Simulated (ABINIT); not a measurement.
# KF (Pm-3m): G0W0 with ABINIT, start to end, part 2 of 3

Wanted: ground state, empty states, screening and self-energy for KF (Pm-3m).

ABINIT 10.8.3; LDA and many-body steps on it, plane waves. Known limits of the many-body steps: not at the basis limit; coarse k mesh.

So far. Step 2 (Ground state): The gap is indirect, with the least direct gap 0.05 eV higher.

### Step 3. Bands along the symmetry lines

Level of this step: DFT, LDA, plane waves, norm-conserving pseudopotentials (ABINIT).

Levels along a band path, at the cheap level, show where the edges lie and whether the meshes to come will hold them.

run.abi

```
acell 3*1.0 Angstrom
rprim 
  3.258955000000 0.000000000000 0.000000000000
  0.000000000000 3.258955000000 0.000000000000
  0.000000000000 0.000000000000 3.258955000000
ntypat 2
znucl 19 9
natom 2
typat 1 2
xred 
  0.000000000000 0.000000000000 0.000000000000
  0.500000000000 0.500000000000 0.500000000000
pp_dirpath "pseudos"
pseudos "K.upf, F.upf"
ecut 36
iscf -2
irdden 1
kptopt 0
nkpt 50
kpt 
  0.00000000 0.00000000 0.00000000
  0.00000000 0.06250000 0.00000000
  0.00000000 0.12500000 0.00000000
  0.00000000 0.18750000 0.00000000
  0.00000000 0.25000000 0.00000000
  0.00000000 0.31250000 0.00000000
  0.00000000 0.37500000 0.00000000
  0.00000000 0.43750000 0.00000000
  0.00000000 0.50000000 0.00000000
  0.06250000 0.50000000 0.00000000
  0.12500000 0.50000000 0.00000000
  0.18750000 0.50000000 0.00000000
  0.25000000 0.50000000 0.00000000
  0.31250000 0.50000000 0.00000000
  0.37500000 0.50000000 0.00000000
  0.43750000 0.50000000 0.00000000
  0.50000000 0.50000000 0.00000000
  0.43750000 0.43750000 0.00000000
  0.37500000 0.37500000 0.00000000
  0.31250000 0.31250000 0.00000000
  0.25000000 0.25000000 0.00000000
  0.18750000 0.18750000 0.00000000
  0.12500000 0.12500000 0.00000000
  0.06250000 0.06250000 0.00000000
  0.00000000 0.00000000 0.00000000
  0.06250000 0.06250000 0.06250000
  0.12500000 0.12500000 0.12500000
  0.18750000 0.18750000 0.18750000
  0.25000000 0.25000000 0.25000000
  0.31250000 0.31250000 0.31250000
  0.37500000 0.37500000 0.37500000
  0.43750000 0.43750000 0.43750000
  0.50000000 0.50000000 0.50000000
  0.43750000 0.50000000 0.43750000
  0.37500000 0.50000000 0.37500000
  0.31250000 0.50000000 0.31250000
  0.25000000 0.50000000 0.25000000
  0.18750000 0.50000000 0.18750000
  0.12500000 0.50000000 0.12500000
  0.06250000 0.50000000 0.06250000
  0.00000000 0.50000000 0.00000000
  0.50000000 0.50000000 0.50000000
  0.50000000 0.50000000 0.43750000
  0.50000000 0.50000000 0.37500000
  0.50000000 0.50000000 0.31250000
  0.50000000 0.50000000 0.25000000
  0.50000000 0.50000000 0.18750000
  0.50000000 0.50000000 0.12500000
  0.50000000 0.50000000 0.06250000
  0.50000000 0.50000000 0.00000000
istwfk *1
nband 15
nbdbuf 2
tolwfr 1e-08
nstep 40
prtwf 0
prtvol 0
indata_prefix "in"
outdata_prefix "out"
tmpdata_prefix "tmp"
```

Launch:

```console
> OMP_NUM_THREADS=1 mpirun -n 4 abinit run.abi > log
```

Numbers of over 12 decimals in the logs are rounded to 6 here.

Log:

```text
.Version 10.8.3 of ABINIT. v10.8.2 released Aug 2026.

 Symmetries : space group Pm -3 m (#221); Bravais cP (primitive cubic)
[... echo of the input left out ...]
== DATASET  1 ==================================================================
-   mpi_nproc: 4, omp_nthreads: 1 (-1 if OMP is not activated)

--- !DatasetInfo
iteration_state: {dtset: 1, }
dimensions: {natom: 2, nkpt: 50, mband: 15, nsppol: 1, nspinor: 1, nspden: 1, mpw: 2469, }
cutoff_energies: {ecut:  36.0, pawecutdg:  -1.0, }
electrons: {nelect:   1.60000000E+01, charge:   0.00000000E+00, occopt:   1.00000000E+00, tsmear:   1.00000000E-02, }

 Real(R)+Recip(G) space primitive vectors, cartesian coordinates (Bohr,Bohr^-1):
 R(1)=  6.1585324  0.0000000  0.0000000  G(1)=  0.1623763  0.0000000  0.0000000
 R(2)=  0.0000000  6.1585324  0.0000000  G(2)=  0.0000000  0.1623763  0.0000000
 R(3)=  0.0000000  0.0000000  6.1585324  G(3)=  0.0000000  0.0000000  0.1623763
 Unit cell volume ucvol=  2.3357787E+02 bohr^3
 Angles (23,13,12)=  9.00000000E+01  9.00000000E+01  9.00000000E+01 degrees

 getcut: wavevector=  0.0000  0.0000  0.0000  ngfft=  36  36  36
         ecut(hartree)=     36.000   => boxcut(ratio)=   2.16426

--- Pseudopotential description ------------------------------------------------
- K Generated using ONCVPSP code by D. R. Hamann
- 19.00000   9.00000  180309                  znucl, zion, pspdat
12 -1012 2 -1 2170                            pspcod,pspxc,lmax,lloc,mmax
     nproj     2     2     2
  pspatm : epsatm=    8.21740868
         --- l  ekb(1:nproj) -->
             0   10.940065    0.829722
             1    4.437415    0.568178
             2   -3.386874   -1.066382
 pspatm: atomic psp has been read  and splines computed

- F Generated using ONCVPSP code by D. R. Hamann
-  9.00000   7.00000  201202                  znucl, zion, pspdat
12 -1012 2 -1 824                             pspcod,pspxc,lmax,lloc,mmax
     nproj     2     2     1
  pspatm : epsatm=    4.94580260
         --- l  ekb(1:nproj) -->
[...]
2   -2.364936
 pspatm: atomic psp has been read  and splines computed

--------------------------------------------------------------------------------

================================================================================
 prteigrs : about to open file out_EIG
 Non-SCF case, kpt    1 (  0.00000  0.00000  0.00000), residuals and eigenvalues=
  3.00E-09  3.39E-09  3.11E-09  5.07E-09  6.63E-09  3.56E-09  3.82E-09  8.62E-09
  8.69E-09  3.30E-09  8.30E-09  5.03E-09  5.12E-09  3.55E-09  1.34E-04
 -9.4696E-01 -6.4940E-01 -3.2977E-01 -3.2977E-01 -3.2977E-01  2.6363E-02
  2.6363E-02  2.6363E-02  2.4640E-01  3.2642E-01  3.2642E-01  5.3178E-01
[...]
Non-SCF case, kpt    2 (  0.00000  0.06250  0.00000), residuals and eigenvalues=
  5.17E-09  4.69E-09  4.66E-09  2.40E-09  3.44E-09  7.17E-09  2.98E-09  4.47E-09
[...]
5.23E-09  6.18E-09  1.72E-09  3.30E-09  5.07E-09  7.80E-09  5.59E-09  5.64E-09
  7.75E-09  4.18E-09  3.50E-09  3.08E-09  3.11E-09  7.01E-09  2.73E-04
[...]
Non-SCF case, kpt   49 (  0.50000  0.50000  0.06250), residuals and eigenvalues=
[...]
Non-SCF case, kpt   50 (  0.50000  0.50000  0.00000), residuals and eigenvalues=
[...]
-9.3794E-01 -6.4594E-01 -3.5989E-01 -3.5989E-01 -3.2227E-01  5.3615E-03
  5.3615E-03  2.8224E-02  3.3296E-01  3.5008E-01  4.6014E-01  4.6014E-01
[...]
--- !ResultsGS
iteration_state: {dtset: 1, }
comment   : Summary of ground state results
lattice_vectors:
- [  6.1585324,   0.0000000,   0.0000000, ]
- [  0.0000000,   6.1585324,   0.0000000, ]
- [  0.0000000,   0.0000000,   6.1585324, ]
lattice_lengths: [   6.15853,    6.15853,    6.15853, ]
lattice_angles: [ 90.000,  90.000,  90.000, ] # degrees, (23, 13, 12)
lattice_volume:   2.3357787E+02
convergence: {deltae:  0.000E+00, res2:  0.000E+00, residm:  9.968E-09, diffor:  0.000E+00, }
etotal    :  -5.46080978E+01
entropy   :   0.00000000E+00
fermie    :   2.82244235E-02
cartesian_stress_tensor: null
pressure_GPa: null
xred      :
- [  0.0000E+00,   0.0000E+00,   0.0000E+00,  K]
- [  5.0000E-01,   5.0000E-01,   5.0000E-01,  F]
cartesian_forces: null
force_length_stats: {min: null, max: null, mean: null, }

 Integrated electronic density in atomic spheres:
 ------------------------------------------------
 Atom  Sphere_radius  Integrated_density
[...]
================================================================================

 ----iterations are completed or convergence reached----

 Mean square residual over all n,k,spin=   51.771E-10; max=  99.685E-10
 reduced coordinates (array xred) for    2 atoms
       0.000000000000      0.000000000000      0.000000000000
       0.500000000000      0.500000000000      0.500000000000

 cartesian coordinates (angstrom) at end:
    1      0.000000     0.000000     0.000000
    2      1.629477     1.629477     1.629477
 length scales=  1.889726125908  1.889726125908  1.889726125908 bohr
              =  1.000000000000  1.000000000000  1.000000000000 angstroms
 prteigrs : about to open file out_EIG
 Eigenvalues (hartree) for nkpt=  50  k points:
 kpt#   1, nband= 15, wtk=  1.00000, kpt=  0.0000  0.0000  0.0000 (reduced coord)
[...]
kpt#   2, nband= 15, wtk=  1.00000, kpt=  0.0000  0.0625  0.0000 (reduced coord)
[...]
kpt#   3, nband= 15, wtk=  1.00000, kpt=  0.0000  0.1250  0.0000 (reduced coord)
[...]
kpt#  49, nband= 15, wtk=  1.00000, kpt=  0.5000  0.5000  0.0625 (reduced coord)
  -0.93780   -0.64583   -0.35960   -0.35960   -0.32349    0.00475    0.00475    0.02648
   0.33582    0.35494    0.45649    0.45649    0.53997    0.53997    0.58572
 kpt#  50, nband= 15, wtk=  1.00000, kpt=  0.5000  0.5000  0.0000 (reduced coord)
  -0.93794   -0.64594   -0.35989   -0.35989   -0.32227    0.00536    0.00536    0.02822
   0.33296    0.35008    0.46014    0.46014    0.53702    0.53702    0.58551

== END DATASET(S) ==============================================================
================================================================================

 -outvars: echo values of variables after computation  --------
            nband          15
             nkpt          50
          spgroup         221
 [... the other variables as echoed above ...]

 Calculation completed.
```

Run time: 6.4 s. Hardware: 4 MPI ranks of Arm Neoverse V2, shared host; peak memory 0.28 GiB; 25 s of CPU time.

Numbers from this step:

```
gap                        : 5.937 eV
k of the valence top       : 0.5, 0.5, 0
k of the conduction bottom : 0, 0, 0
least direct gap           : 5.988 eV
```

The gap is 5.937 eV, as in the run before at this level.

The electronic bands at the labelled points (eV, zero at the top of the highest filled band; v1 is the highest filled band, c1 the lowest empty one):

```
    point      v4     v3     v2     v1     c1     c2     c3     c4
        Γ   -9.74  -0.05  -0.05  -0.05   5.94   8.11   8.11  13.70
  halfway   -9.68  -0.72  -0.11  -0.11   7.39   8.57   9.35  12.91
        X   -9.62  -1.27  -0.17  -0.17   9.11   9.15  10.56  12.30
  halfway   -9.58  -0.93  -0.41  -0.08   8.96   9.24  10.84  12.03
        M   -9.54  -0.62  -0.62   0.00   8.29   8.76  11.75  11.75
  halfway   -9.63  -0.72  -0.38  -0.10   8.16   9.20  10.24  11.93
        Γ   -9.74  -0.05  -0.05  -0.05   5.94   8.11   8.11  13.70
  halfway  -10.05  -0.53  -0.50  -0.50   9.14  10.44  10.44  11.66
        R  -10.35  -1.07  -1.07  -1.07  10.28  10.28  10.28  14.77
  halfway  -10.00  -0.87  -0.63  -0.34   9.54  10.76  10.82  10.84
        X   -9.62  -1.27  -0.17  -0.17   9.11   9.15  10.56  12.30
jump to R  -10.35  -1.07  -1.07  -1.07  10.28  10.28  10.28  14.77
  halfway   -9.96  -0.84  -0.84  -0.58   9.29  10.72  10.84  10.84
        M   -9.54  -0.62  -0.62   0.00   8.29   8.76  11.75  11.75
```

The electronic bands as a text plot (rows in eV, shown from -8.0 to 11.6 only):

```
   11.2 |           +      +              +       ++++       +++
   10.4 |     ++++++        ++          ++ +++++++++++  ++++++
    9.6 |   ++   ++++      ++++       ++  +++    ++++++++   ++++
    8.7 | ++++++++++++++++++  ++     +  ++               +    +++
    7.9 |++  +         +    ++  +++++ ++
    7.1 |  ++                 ++     +
    6.3 |++                     +++++
    5.5 |
    4.7 |
    3.8 |
    3.0 |
    2.2 |
    1.4 |
    0.6 |
   -0.2 |**********************************       ********   ****
   -1.1 |   **********  ******            **********************
   -1.9 |
   -2.7 |
   -3.5 |
   -4.3 |
   -5.1 |
   -6.0 |
   -6.8 |
   -7.6 |
         Γ      X      M          Γ            R        X|R     M
```

### Step 4. Empty states on the mesh, 4×4×4 mesh, 44 bands

The sums over transitions need many empty states on a uniform mesh; this step solves for them.

run.abi

```
acell 3*1.0 Angstrom
rprim 
  3.258955000000 0.000000000000 0.000000000000
  0.000000000000 3.258955000000 0.000000000000
  0.000000000000 0.000000000000 3.258955000000
ntypat 2
znucl 19 9
natom 2
typat 1 2
xred 
  0.000000000000 0.000000000000 0.000000000000
  0.500000000000 0.500000000000 0.500000000000
pp_dirpath "pseudos"
pseudos "K.upf, F.upf"
ecut 36
ngkpt 4 4 4
nshiftk 1
shiftk 0 0 0
kptopt 1
chksymbreak 0
iscf -2
irdden 1
istwfk *1
nband 44
nbdbuf 4
tolwfr 1e-09
nstep 60
prtvol 0
indata_prefix "in"
outdata_prefix "out"
tmpdata_prefix "tmp"
```

Log:

```text
.Version 10.8.3 of ABINIT. v10.8.2 released Aug 2026.

 Symmetries : space group Pm -3 m (#221); Bravais cP (primitive cubic)
[... echo of the input left out ...]
== DATASET  1 ==================================================================
-   mpi_nproc: 4, omp_nthreads: 1 (-1 if OMP is not activated)

--- !DatasetInfo
iteration_state: {dtset: 1, }
dimensions: {natom: 2, nkpt: 10, mband: 44, nsppol: 1, nspinor: 1, nspden: 1, mpw: 2469, }
cutoff_energies: {ecut:  36.0, pawecutdg:  -1.0, }
electrons: {nelect:   1.60000000E+01, charge:   0.00000000E+00, occopt:   1.00000000E+00, tsmear:   1.00000000E-02, }

 Real(R)+Recip(G) space primitive vectors, cartesian coordinates (Bohr,Bohr^-1):
 R(1)=  6.1585324  0.0000000  0.0000000  G(1)=  0.1623763  0.0000000  0.0000000
 R(2)=  0.0000000  6.1585324  0.0000000  G(2)=  0.0000000  0.1623763  0.0000000
 R(3)=  0.0000000  0.0000000  6.1585324  G(3)=  0.0000000  0.0000000  0.1623763
 Unit cell volume ucvol=  2.3357787E+02 bohr^3
 Angles (23,13,12)=  9.00000000E+01  9.00000000E+01  9.00000000E+01 degrees

 getcut: wavevector=  0.0000  0.0000  0.0000  ngfft=  36  36  36
         ecut(hartree)=     36.000   => boxcut(ratio)=   2.16426

--- Pseudopotential description ------------------------------------------------
- K Generated using ONCVPSP code by D. R. Hamann
- 19.00000   9.00000  180309                  znucl, zion, pspdat
12 -1012 2 -1 2170                            pspcod,pspxc,lmax,lloc,mmax
     nproj     2     2     2
  pspatm : epsatm=    8.21740868
         --- l  ekb(1:nproj) -->
             0   10.940065    0.829722
             1    4.437415    0.568178
             2   -3.386874   -1.066382
 pspatm: atomic psp has been read  and splines computed

- F Generated using ONCVPSP code by D. R. Hamann
-  9.00000   7.00000  201202                  znucl, zion, pspdat
12 -1012 2 -1 824                             pspcod,pspxc,lmax,lloc,mmax
     nproj     2     2     1
  pspatm : epsatm=    4.94580260
         --- l  ekb(1:nproj) -->
[...]
2   -2.364936
 pspatm: atomic psp has been read  and splines computed

--------------------------------------------------------------------------------

================================================================================
 prteigrs : about to open file out_EIG
 Non-SCF case, kpt    1 (  0.00000  0.00000  0.00000), residuals and eigenvalues=
  2.63E-10  2.04E-10  1.02E-10  2.26E-10  4.43E-10  1.66E-10  1.20E-10  4.14E-10
  4.12E-11  7.97E-11  1.92E-10  2.46E-10  3.01E-10  6.21E-10  7.28E-11  1.13E-10
  1.97E-10  1.09E-10  8.13E-10  1.11E-10  2.94E-10  8.94E-10  4.74E-10  9.24E-11
[...]
9.37E-09  1.16E-05  1.93E-06  1.57E-05
 -9.4696E-01 -6.4940E-01 -3.2977E-01 -3.2977E-01 -3.2977E-01  2.6363E-02
  2.6363E-02  2.6363E-02  2.4640E-01  3.2642E-01  3.2642E-01  5.3178E-01
  5.3178E-01  5.3178E-01  7.7859E-01  7.7859E-01  7.7859E-01  8.0516E-01
  8.0516E-01  9.7186E-01  9.7186E-01  9.7186E-01  1.1615E+00  1.1625E+00
  1.1625E+00  1.1625E+00  1.2272E+00  1.2272E+00  1.3781E+00  1.4752E+00
  1.4752E+00  1.4752E+00  1.7186E+00  1.7186E+00  1.7186E+00  1.7476E+00
  1.7476E+00  1.7476E+00  1.8596E+00  2.0144E+00  2.0144E+00  2.1356E+00
  2.1705E+00  2.1705E+00
 prteigrs : prtvol=0 or 1, do not print more k-points.

--- !ResultsGS
iteration_state: {dtset: 1, }
comment   : Summary of ground state results
lattice_vectors:
- [  6.1585324,   0.0000000,   0.0000000, ]
- [  0.0000000,   6.1585324,   0.0000000, ]
- [  0.0000000,   0.0000000,   6.1585324, ]
lattice_lengths: [   6.15853,    6.15853,    6.15853, ]
lattice_angles: [ 90.000,  90.000,  90.000, ] # degrees, (23, 13, 12)
lattice_volume:   2.3357787E+02
convergence: {deltae:  0.000E+00, res2:  0.000E+00, residm:  9.989E-10, diffor:  0.000E+00, }
etotal    :  -5.46080978E+01
entropy   :   0.00000000E+00
fermie    :   2.82244235E-02
cartesian_stress_tensor: null
pressure_GPa: null
xred      :
- [  0.0000E+00,   0.0000E+00,   0.0000E+00,  K]
- [  5.0000E-01,   5.0000E-01,   5.0000E-01,  F]
cartesian_forces: null
force_length_stats: {min: null, max: null, mean: null, }

 Integrated electronic density in atomic spheres:
 ------------------------------------------------
 Atom  Sphere_radius  Integrated_density
[...]
================================================================================

 ----iterations are completed or convergence reached----

 Mean square residual over all n,k,spin=   39.480E-11; max=  99.886E-11
 reduced coordinates (array xred) for    2 atoms
       0.000000000000      0.000000000000      0.000000000000
       0.500000000000      0.500000000000      0.500000000000

 cartesian coordinates (angstrom) at end:
    1      0.000000     0.000000     0.000000
    2      1.629477     1.629477     1.629477
 length scales=  1.889726125908  1.889726125908  1.889726125908 bohr
              =  1.000000000000  1.000000000000  1.000000000000 angstroms
 prteigrs : about to open file out_EIG
 Eigenvalues (hartree) for nkpt=  10  k points:
 kpt#   1, nband= 44, wtk=  0.01563, kpt=  0.0000  0.0000  0.0000 (reduced coord)
[...]
1.16254    1.16254    1.22717    1.22717    1.37807    1.47519    1.47519    1.47519
   1.71862    1.71862    1.71862    1.74763    1.74763    1.74763    1.85958    2.01439
   2.01439    2.13559    2.17048    2.17050
 prteigrs : prtvol=0 or 1, do not print more k-points.

== END DATASET(S) ==============================================================
================================================================================

 -outvars: echo values of variables after computation  --------
            nband          44
             nkpt          10
          spgroup         221
 [... the other variables as echoed above ...]

 Calculation completed.
```

Run time: 5.5 s. Hardware: 4 MPI ranks; peak memory 0.27 GiB.

Numbers from this step:

```yaml
gap: 5.937 eV
k_of_the_valence_top: 0.5, 0.5, 0
k_of_the_conduction_bottom: 0, 0, 0
least_direct_gap: 5.988 eV
k_points_computed: 10
lowest_point_of_the_top_converged_band_above_the_valence_top: 48.82 eV
```

On this mesh the gap is 5.937 eV.

### Step 5. Screening, 4×4×4 mesh, 40 bands, screening to 106.1 eV

The RPA dielectric matrix is built and inverted for each q.

This step: RPA screening on LDA, plane waves, norm-conserving pseudopotentials.

run.abi, as its differences from that of step 4:

```diff
@@ -20,10 +20,11 @@
 chksymbreak 0
-iscf -2
-irdden 1
 istwfk *1
-nband 44
-nbdbuf 4
-tolwfr 1e-09
-nstep 60
-prtvol 0
+occopt 1
+irdwfk 1
+optdriver 3
+nband 40
+ecuteps 3.9
+inclvkb 2
+awtr 1
+symchi 1
 indata_prefix "in"
```

Log:

```text
.Version 10.8.3 of ABINIT. v10.8.2 released Aug 2026.

 Symmetries : space group Pm -3 m (#221); Bravais cP (primitive cubic)
[... echo of the input left out ...]
== DATASET  1 ==================================================================
-   mpi_nproc: 4, omp_nthreads: 1 (-1 if OMP is not activated)

--- !DatasetInfo
iteration_state: {dtset: 1, }
dimensions: {natom: 2, nkpt: 10, mband: 40, nsppol: 1, nspinor: 1, nspden: 1, mpw: 2469, }
cutoff_energies: {ecut:  36.0, pawecutdg:  -1.0, }
electrons: {nelect:   1.60000000E+01, charge:   0.00000000E+00, occopt:   1.00000000E+00, tsmear:   1.00000000E-02, }

 SCREENING: Calculation of the susceptibility and dielectric matrices

 Based on a program developped by R.W. Godby, V. Olevano, G. Onida, and L. Reining.
 Incorporated in ABINIT by V. Olevano, G.-M. Rignanese, and M. Torrent.
.Using double precision arithmetic ; gwpc =  8

[... cell and pseudopotentials left out ...]
--------------------------------------------------------------------------------

 ==== K-mesh for the wavefunctions ====
 Number of points in the irreducible wedge :    10
[... list of points left out ...]
 Together with 48 symmetry operations and time-reversal symmetry
 yields    64 points in the full Brillouin Zone.

 ==== Q-mesh for the screening function ====
 Number of points in the irreducible wedge :    10
[... list of points left out ...]
 Together with 48 symmetry operations and time-reversal symmetry
 yields    64 points in the full Brillouin Zone.

 setmesh: FFT mesh size selected  =    24x   24x   24
          total number of points  =        13824

 vcoul_init : cutoff-mode = AUXILIARY_FUNCTION
 q-points for optical limit:   1
     1)      0.000010    0.000020    0.000030

- screening: taking advantage of time-reversal symmetry
- Maximum band index for partially occupied states nbvw = 8
- Remaining bands to be divided among processors   nbcw = 32
- Number of bands treated by each node ~8

 Number of electrons calculated from density =   16.0000; Expected =   16.0000
 average of density, n =  0.068500
 r_s =    1.5161
 omega_plasma =   25.2464 [eV]

 calculating chi0 at frequencies [eV] :
  1    0.000000E+00    0.000000E+00
  2    0.000000E+00    2.524642E+01

--------------------------------------------------------------------------------
  q-point number  1        q = ( 0.000000, 0.000000, 0.000000) [r.l.u.]
--------------------------------------------------------------------------------
[... chi0 elements left out ...]
 For q-point:  0.000010 0.000020 0.000030
  dielectric constant =   2.0988
  dielectric constant without local fields =   2.2974

  Average fulfillment of the sum rule on Im[epsilon] for q-point    1 :     43.18  [%]
[... wings left out ...]
  q-point number  2        q = ( 0.250000, 0.000000, 0.000000) [r.l.u.]
--------------------------------------------------------------------------------
[... chi0 elements left out ...]
  Average fulfillment of the sum rule on Im[epsilon] for q-point    2 :     59.49  [%]

 [... 8 further q-points ...]
```

Run time: 5.5 s. Hardware: 4 MPI ranks; peak memory 0.47 GiB.

Numbers from this step:

- ε∞ with local fields, on this mesh, along the program's q direction: 2.099
- the same without local fields: 2.297
- plasma frequency: 25.25 eV
- plane waves in the screening matrix: 81

Local fields lower ε∞ by 9 %. On a Γ-centred mesh this coarse the value itself is usually too large, while a short band sum pulls it down.

[end of part 2 of 3]

[Paths, hosts, dates, memory and timing lines, banners, echoed tables and standing remarks are left out of the program output.]

[Logs are printed without paths, hosts, clocks, repeated set-up lines and the standing remarks that a program may print on its own settings, such as how far it seeks lower states.]

[Runs of the session that timed out or met a known fault of the program may be left out.]

[Hosts, paths, dates, database ids (printed as entryN), source tags and the programs' standing remarks are cut or masked in the printed files.]

[G0W0 gaps are taken among the corrected bands and points alone; a level outside them can change the order at an edge.]

[Where the unnamed code stands beside ABINIT at settings called matched, ABINIT's density can come from a denser mesh and the files from another edition; pairs whose starting gaps differed by over 0.03 eV were left out, so agreement reads better than it is.]
